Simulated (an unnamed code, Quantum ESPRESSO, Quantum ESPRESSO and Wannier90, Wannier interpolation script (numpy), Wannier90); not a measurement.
**Spin Hall response of HRh**

Aim: the intrinsic spin Hall conductivity of HRh and its change with filling.

Program: Quantum ESPRESSO and Wannier90. Level of theory: PBE, plane waves, spinors with spin–orbit coupling; Wannier interpolation. Results are calculated unless marked as measured.

Report form: the programs' logs are mostly left out.

### Step 1. The starting structure

It takes space group Fm-3m (No. 225, cubic). The conventional cell has a = 4.025 Å, b = 4.025 Å, c = 4.025 Å, α = 90.00°, β = 90.00°, γ = 90.00°. Nearest to H lie 6 Rh at 2.01 Å. Nearest to Rh lie 6 H at 2.01 Å. Farther neighbours are not listed.

Coordinates:

```cif
data_structure
_symmetry_space_group_name_H-M 'P 1'
_symmetry_Int_Tables_number 1
_cell_length_a 2.8461
_cell_length_b 2.8461
_cell_length_c 2.8461
_cell_angle_alpha 60.000
_cell_angle_beta 60.000
_cell_angle_gamma 60.000
_cell_volume 16.30
loop_
_atom_site_label
_atom_site_type_symbol
_atom_site_fract_x
_atom_site_fract_y
_atom_site_fract_z
_atom_site_occupancy
H1 H 0.50000 0.50000 0.50000 1
Rh2 Rh 0.00000 0.00000 0.00000 1
```

The cell is taken from the Materials Project. The cell comes from a database of computed structures and need not be a phase that has been made.

### Step 2. The state with spin–orbit coupling

Without spin–orbit coupling the anomalous Hall conductivity of a collinear magnet vanishes, so the run uses two-component states. It also sets the energy scale for the windows of the Wannier step. With the coupling on, the direction of the moments lowers the symmetry and decides which components may be finite.

Starting order: parallel moments, majority spin along (0.00, 0.00, 1.00).

scf.in reads:

```
&control
  calculation = 'scf', prefix = 'w', outdir = './tmp', pseudo_dir = './pseudo'
/
&system
  ibrav = 0, nat = 2, ntyp = 2
  ecutwfc = 90
  occupations = 'smearing', smearing = 'fd', degauss = 0.003675
  nbnd = 31
  noncolin = .true., lspinorb = .true.
  starting_magnetization(2) = 0.088, angle1(2) = 0.0000, angle2(2) = 0.0000
/
&electrons
  conv_thr = 1e-09, mixing_beta = 0.4, mixing_mode = 'plain', electron_maxstep = 100
/
CELL_PARAMETERS angstrom
 0.00000000 2.01247888 2.01247888
 2.01247888 0.00000000 2.01247888
 2.01247888 2.01247888 0.00000000
ATOMIC_SPECIES
 H 1.0 H.upf
 Rh 1.0 Rh.upf
ATOMIC_POSITIONS crystal
 H 0.50000000 0.50000000 0.50000000
 Rh 0.00000000 0.00000000 0.00000000
K_POINTS automatic
 12 12 12 0 0 0
```

Run with:

```bash
$ OMP_NUM_THREADS=1 mpirun -n 2 pw.x -nk 2 -in scf.in > scf.out
```

It took 4.1 min on 2 MPI ranks of Arm Neoverse V2, shared host; 8.2 min of CPU time.

Read from the output:

```yaml
fermi_energy: 19.98 eV
magnetization: 0, 0, -0.01 μB
absolute_magnetization: 0.01 μB
```

Spin moment in the sphere by atom:

```csv
atom,x (μB),y (μB),z (μB),size
H1,0.0000,0.0000,0.0001,0.0001
Rh2,0.0000,0.0000,-0.0074,0.0074
```

The moments are lost.

### Step 3. Reference path

A path that lies mostly off the mesh serves as the test of the interpolation.

bands.in reads:

```
&control
  calculation = 'bands', prefix = 'w', outdir = './tmp', pseudo_dir = './pseudo', verbosity = 'low'
/
&system
  ibrav = 0, nat = 2, ntyp = 2
  ecutwfc = 90
  occupations = 'smearing', smearing = 'fd', degauss = 0.003675
  nbnd = 31
  noncolin = .true., lspinorb = .true.
  starting_magnetization(2) = 0.088, angle1(2) = 0.0000, angle2(2) = 0.0000
/
&electrons
  conv_thr = 1e-09, mixing_beta = 0.4, mixing_mode = 'plain', electron_maxstep = 100, diago_full_acc = .true.
/
CELL_PARAMETERS angstrom
 0.00000000 2.01247888 2.01247888
 2.01247888 0.00000000 2.01247888
 2.01247888 2.01247888 0.00000000
ATOMIC_SPECIES
 H 1.0 H.upf
 Rh 1.0 Rh.upf
ATOMIC_POSITIONS crystal
 H 0.50000000 0.50000000 0.50000000
 Rh 0.00000000 0.00000000 0.00000000
K_POINTS crystal_b
6
 0.00000000 0.00000000 0.00000000 10
 0.50000000 0.00000000 0.50000000 10
 0.62500000 0.25000000 0.62500000 10
 0.37500000 0.37500000 0.75000000 10
 0.00000000 0.00000000 0.00000000 10
 0.50000000 0.50000000 0.50000000 10
```

Run with:

```bash
$ OMP_NUM_THREADS=1 mpirun -n 2 pw.x -nk 2 -in bands.in > bands.out
```

Run time: 35 s. Hardware: 2 MPI ranks.

### Step 4. Non-self-consistent run

This interface needs every point of a uniform mesh, without symmetry, and many empty states for the outer window.

nscf.in reads:

```
&control
  calculation = 'nscf', prefix = 'w', outdir = './tmp', pseudo_dir = './pseudo', verbosity = 'low'
/
&system
  ibrav = 0, nat = 2, ntyp = 2
  ecutwfc = 90
  occupations = 'smearing', smearing = 'fd', degauss = 0.003675
  nbnd = 50
  noncolin = .true., lspinorb = .true.
  starting_magnetization(2) = 0.088, angle1(2) = 0.0000, angle2(2) = 0.0000
  nosym = .true., noinv = .true.
/
&electrons
  conv_thr = 1e-09, mixing_beta = 0.4, mixing_mode = 'plain', electron_maxstep = 100, diago_full_acc = .true.
/
CELL_PARAMETERS angstrom
 0.00000000 2.01247888 2.01247888
 2.01247888 0.00000000 2.01247888
 2.01247888 2.01247888 0.00000000
ATOMIC_SPECIES
 H 1.0 H.upf
 Rh 1.0 Rh.upf
ATOMIC_POSITIONS crystal
 H 0.50000000 0.50000000 0.50000000
 Rh 0.00000000 0.00000000 0.00000000
K_POINTS crystal
216
 0.0000000000 0.0000000000 0.0000000000 0.00462963
 0.0000000000 0.0000000000 0.1666666667 0.00462963
 0.0000000000 0.0000000000 0.3333333333 0.00462963
 ... (the rest of the uniform mesh)
```

Run with:

```bash
$ OMP_NUM_THREADS=1 mpirun -n 2 pw.x -nk 2 -in nscf.in > nscf.out
```

The job ended after 3.8 min (2 MPI ranks).

### Step 5. The interface to Wannier90

Overlaps between neighbouring points give spreads and the position operator; the spin matrices serve the spin current.

pw2wan.in reads:

```
&inputpp
  outdir = './tmp', prefix = 'w', seedname = 'w'
  write_mmn = .true., write_amn = .true., write_spn = .true., spn_formatted = .true.
/
```

Run with:

```bash
$ OMP_NUM_THREADS=1 mpirun -n 2 pw2wannier90.x -in pw2wan.in > pw2wannier90.out
```

The job ended after 51 s (2 MPI ranks; 1.7 min of CPU time).

### Step 6. Wannier90

The subspace is chosen for smoothness across the zone with the frozen states kept; with no localisation steps the functions are the projections of the trial orbitals on that subspace.

w.win reads:

```
num_wann = 20
num_bands = 42
exclude_bands = 1-8
dis_win_max = 62.85
dis_froz_max = 22.98
dis_num_iter = 100
dis_conv_tol = 1e-7
dis_mix_ratio = 0.8
num_iter = 0
conv_tol = 1e-6
conv_window = 4
num_print_cycles = 50
guiding_centres = true
spinors = true
spn_formatted = true
write_u_matrices = true
begin projections
f=0.500000,0.500000,0.500000:s
f=0.000000,0.000000,0.000000:s;p;d
end projections
begin unit_cell_cart
ang
 0.00000000 2.01247888 2.01247888
 2.01247888 0.00000000 2.01247888
 2.01247888 2.01247888 0.00000000
end unit_cell_cart
begin atoms_frac
H 0.50000000 0.50000000 0.50000000
Rh 0.00000000 0.00000000 0.00000000
end atoms_frac
mp_grid = 6 6 6
begin kpoints
 0.0000000000 0.0000000000 0.0000000000
 0.0000000000 0.0000000000 0.1666666667
 0.0000000000 0.0000000000 0.3333333333
 ... (the rest of the uniform mesh)
end kpoints
```

Run with:

```bash
$ OMP_NUM_THREADS=1 mpirun -n 2 wannier90.x w > wannier90.out
```

This step gave:

```yaml
gauge_invariant_spread: 14.01 Å²
diagonal_spread: 3.81e-5 Å²
off_diagonal_spread: 10.02 Å²
total_spread: 24.03 Å²
```

### Step 7. Check of the interpolation

Before any sum the model is held against the path.

w.win reads:

```
(the same file with)
geninterp = true
```

Run with:

```bash
$ OMP_NUM_THREADS=1 postw90.x w > geninterp.out
```

Wannier model against the run's bands. The electronic bands at the labelled points (eV, zero at the Fermi level; # counts the bands kept):

```csv
point,#7,#8,#9,#10,#11,#12,#13,#14
Γ,-2.71,-2.70,-1.31,-1.31,-1.30,-1.30,11.39,11.39
halfway,-1.63,-1.63,-1.51,-1.51,-0.73,-0.72,10.19,10.19
X,0.32,0.32,0.56,0.56,1.47,1.47,6.40,6.41
halfway,-0.47,-0.47,0.32,0.32,3.13,3.13,5.62,5.63
U,-1.24,-1.24,-0.05,-0.04,3.85,3.85,5.89,5.90
halfway,-1.74,-1.73,0.09,0.10,3.41,3.41,6.69,6.69
K,-1.24,-1.24,-0.05,-0.04,3.85,3.85,5.89,5.90
halfway,-2.24,-2.24,-1.83,-1.83,-0.03,-0.02,9.07,9.07
Γ,-2.71,-2.70,-1.31,-1.31,-1.30,-1.30,11.39,11.39
halfway,-2.54,-2.54,-1.25,-1.25,-1.07,-1.07,9.06,9.06
L,-3.07,-3.07,-0.07,-0.06,0.08,0.08,6.57,6.57
```

The same for DFT:

```csv
point,#7,#8,#9,#10,#11,#12,#13,#14
Γ,-2.71,-2.70,-1.31,-1.31,-1.30,-1.30,11.39,11.39
X,0.32,0.32,0.56,0.56,1.47,1.47,5.74,5.74
U,-1.24,-1.23,-0.05,-0.04,3.86,3.86,5.55,5.55
K,-1.24,-1.23,-0.05,-0.04,3.86,3.86,5.55,5.55
Γ,-2.71,-2.70,-1.31,-1.31,-1.30,-1.30,11.39,11.39
L,-3.07,-3.07,-0.07,-0.06,0.08,0.08,5.96,5.97
```

Numbers from this step:

| Property | Result |
| --- | --- |
| miss along the path near the Fermi energy, r.m.s. | 0.0052 eV |
| miss along the path near the Fermi energy, largest | 0.0303 eV |

### Step 8. Interpolation on dense meshes

Now the model is summed over the zone. Several meshes show the convergence; the finer ones use the symmetry of the state to skip equivalent points.

A script takes Wannier90's subspace and gauge as they are, with no iterations of its own, and reads the exact spin matrices. Pairs of states closer than 0.02 eV are damped in the spin and orbital sums (the key broadening serves the optics alone). Meshes are rounded to multiples of the Wannier mesh, and the results are averaged over the point group, which imposes its zeros and equalities. Vectors are given as (σ_yz, σ_zx, σ_xy). The axis is that of the majority spin, which the programs print as a positive magnetization (up less down electrons); the magnetic moment of electrons points against their spin, so papers that count along it give the other sign.

berry.in reads:

```
seed = w
model = wannier90
reduce_mesh = true
fermi_energy = 19.98004
temperature = 300
threads = 2
electrons = 10
meshes = 42 42 42  90 90 90  138 138 138
outer_window = 8.96 62.85
frozen_window = 8.96 22.98
broadening = 0.05
```

Run with:

```bash
$ python berry.py berry.in
```

Wall time 82 s (2 threads); peak memory 0.35 GiB.

The model follows the run's bands within 1.5 eV of the Fermi energy to 5.2 meV r.m.s. and 30 meV at worst, inside the 50 and 400 meV that were set as limits.

On the meshes from coarse to fine the spin Hall component z:xy at 300 K reads 1668, 1663 and 1664 (hbar/e) S/cm. The last step changes it by under 1 %, so at the Fermi energy the sum has settled for this model.

T = 300 K, mesh [138, 138, 138]. Spin Hall conductivity, z:xy = x:yz = y:zx against shift of the Fermi energy, zero at the neutral filling:

```csv
shift of the Fermi energy (eV),"spin Hall conductivity, z:xy = x:yz = y:zx ((hbar/e) S/cm)"
-1.50,-323
-1.35,-452
-1.20,-263
-1.05,-181
-0.95,-134
-0.80,-60.4
-0.65,35.9
-0.50,180
-0.35,447
-0.20,821
-0.05,1456
0.00,1664
0.05,1750
0.20,1362
0.35,901
0.50,562
0.65,399
0.80,320
0.95,266
1.05,238
1.20,204
1.35,178
1.50,156
```

The orbital current is built from atom-centred L of all projected shells; its size, and at times its sign, hang on that choice and on the model.

T = 300 K, mesh [138, 138, 138]. Orbital Hall conductivity, z:xy = x:yz = y:zx against shift of the Fermi energy, zero at the neutral filling:

```csv
shift of the Fermi energy (eV),"orbital Hall conductivity, z:xy = x:yz = y:zx ((hbar/e) S/cm)"
-1.50,5862
-1.40,5965
-1.30,6043
-1.20,6088
-1.10,6121
-1.00,6145
-0.90,6156
-0.80,6152
-0.65,6110
-0.55,6038
-0.45,5898
-0.35,5607
-0.25,5077
-0.15,4340
-0.05,3226
0.00,2520
0.05,1848
0.15,834
0.25,150
0.35,-388
0.45,-813
0.55,-908
0.65,-800
0.80,-632
0.90,-538
1.00,-456
1.10,-382
1.20,-315
1.30,-254
1.40,-196
1.50,-137
```

Lorentzian half width 0.05 eV; sound only where both levels lie in the frozen window. Interband conductivity, Re xx = Re yy = Re zz against photon energy:

```csv
photon energy (eV),"interband conductivity, Re xx = Re yy = Re zz (S/cm)"
0.0000,1299
0.2500,7469
0.5000,5875
0.7500,5067
1.0000,4902
1.2500,4949
1.5000,4810
1.7500,4686
2.0000,3595
2.2500,3333
2.5000,3119
2.7500,3041
3.0000,3696
3.2500,3480
3.5000,3680
3.7500,3497
4.0000,3472
4.2500,3426
4.5000,3213
4.7500,2847
5.0000,2421
5.2500,2042
5.5000,1761
5.7500,1633
6.0000,1810
```

### Step 9. Spin Hall conductivity by postw90

postw90 gives one component by its own formula, as a check of size and sign.

w.win reads:

```
(the same file with)
berry = true
berry_task = shc
shc_method = qiao
berry_kmesh = 24 24 24
shc_alpha = 1
shc_beta = 2
shc_gamma = 3
kubo_adpt_smr = false
kubo_smr_fixed_en_width = 0.02
fermi_energy_min = 18.9800
fermi_energy_max = 20.9800
fermi_energy_step = 0.1
```

Run with:

```bash
$ OMP_NUM_THREADS=1 mpirun -n 2 postw90.x w > shc.out
```

T = 0 K, mesh [24, 24, 24]. Spin Hall conductivity, z:xy against shift of the Fermi energy, zero at the Fermi energy typed for the model:

```csv
shift of the Fermi energy (eV),"spin Hall conductivity, z:xy ((hbar/e) S/cm)"
-1.000,-142
-0.900,-138
-0.800,-386
-0.700,86.1
-0.600,88.1
-0.500,206
-0.400,213
-0.300,860
-0.200,1012
-0.100,999
0.000,1963
0.100,1901
0.200,1359
0.300,1051
0.400,631
0.500,410
0.600,391
0.700,313
0.800,296
0.900,241
1.000,202
```

The scan is centred on the Fermi energy typed for the model. At zero temperature and on this coarse mesh it is a rough check: at zero shift it gives 1963, and the dense sum at 300 K gave 1664 for this component.

### Step 10. Size in conductance quanta

The volume an atom is 8.15 Å³, and its cube root, d = 2.01 Å, serves as a length scale. One conductance quantum over that length gives (e²/h)/d = 3.874×10⁻⁵ S / 2.01×10⁻⁸ cm = 1927 S/cm. The computed 1664 (ħ/e) × S/cm is 0.86 of that. For a sample with a resistivity of 50 μΩ cm (σ = 2×10⁴ S/cm, a value assumed for the example) the spin Hall angle, θ = (2e/ħ) σ_s/σ, would be 2 × 1664/20000 = 17 %; authors who leave out the factor 2 quote half of that.

### Step 11. What came out

| Property | Result |
| --- | --- |
| state | non-magnetic |
| spin Hall conductivity z:xy (spin:current,field) at 300 K | 1664 (hbar/e) S/cm |
| orbital Hall conductivity z:xy at 300 K, atom-centred L of all projected shells | 2520 (hbar/e) S/cm |
| Wannier functions | 20, miss along the path 5.2 meV r.m.s. near the Fermi energy |

In words: The spin Hall conductivity z:xy is 1664 (hbar/e) S/cm, of the size found in the strongest spin Hall conductors. Within ±1.0 eV this spin Hall component is largest in size, about 1750, with the Fermi energy shifted by 0.05 eV; away from zero shift the mesh wasn't checked. Only the intrinsic part is computed; wherever there are carriers, scattering adds side-jump and skew parts of either sign. The typed moments were lost or fell under 0.15 μB, so the values are those of a state taken as non-magnetic. The cell comes from a database of computed structures and need not be a phase that has been made.

[Logs and program files are shortened in this print: banners, set-up blocks, solver, clock and traceback lines can be left out without a mark of their own.]

[Logs are printed without paths, hosts, clocks, repeated set-up lines and the standing remarks that a program may print on its own settings, such as how far it seeks lower states.]

[Hosts, paths, dates, database ids (printed as entryN), source tags and the programs' standing remarks are cut or masked in the printed files.]

[Where a cell is said to come from a database of computed structures, the database is the Materials Project.]

[Lattice constants of own cells that a recipe calls measured were typed without a cited source.]

[This study's Quantum ESPRESSO runs used version 7.5.]
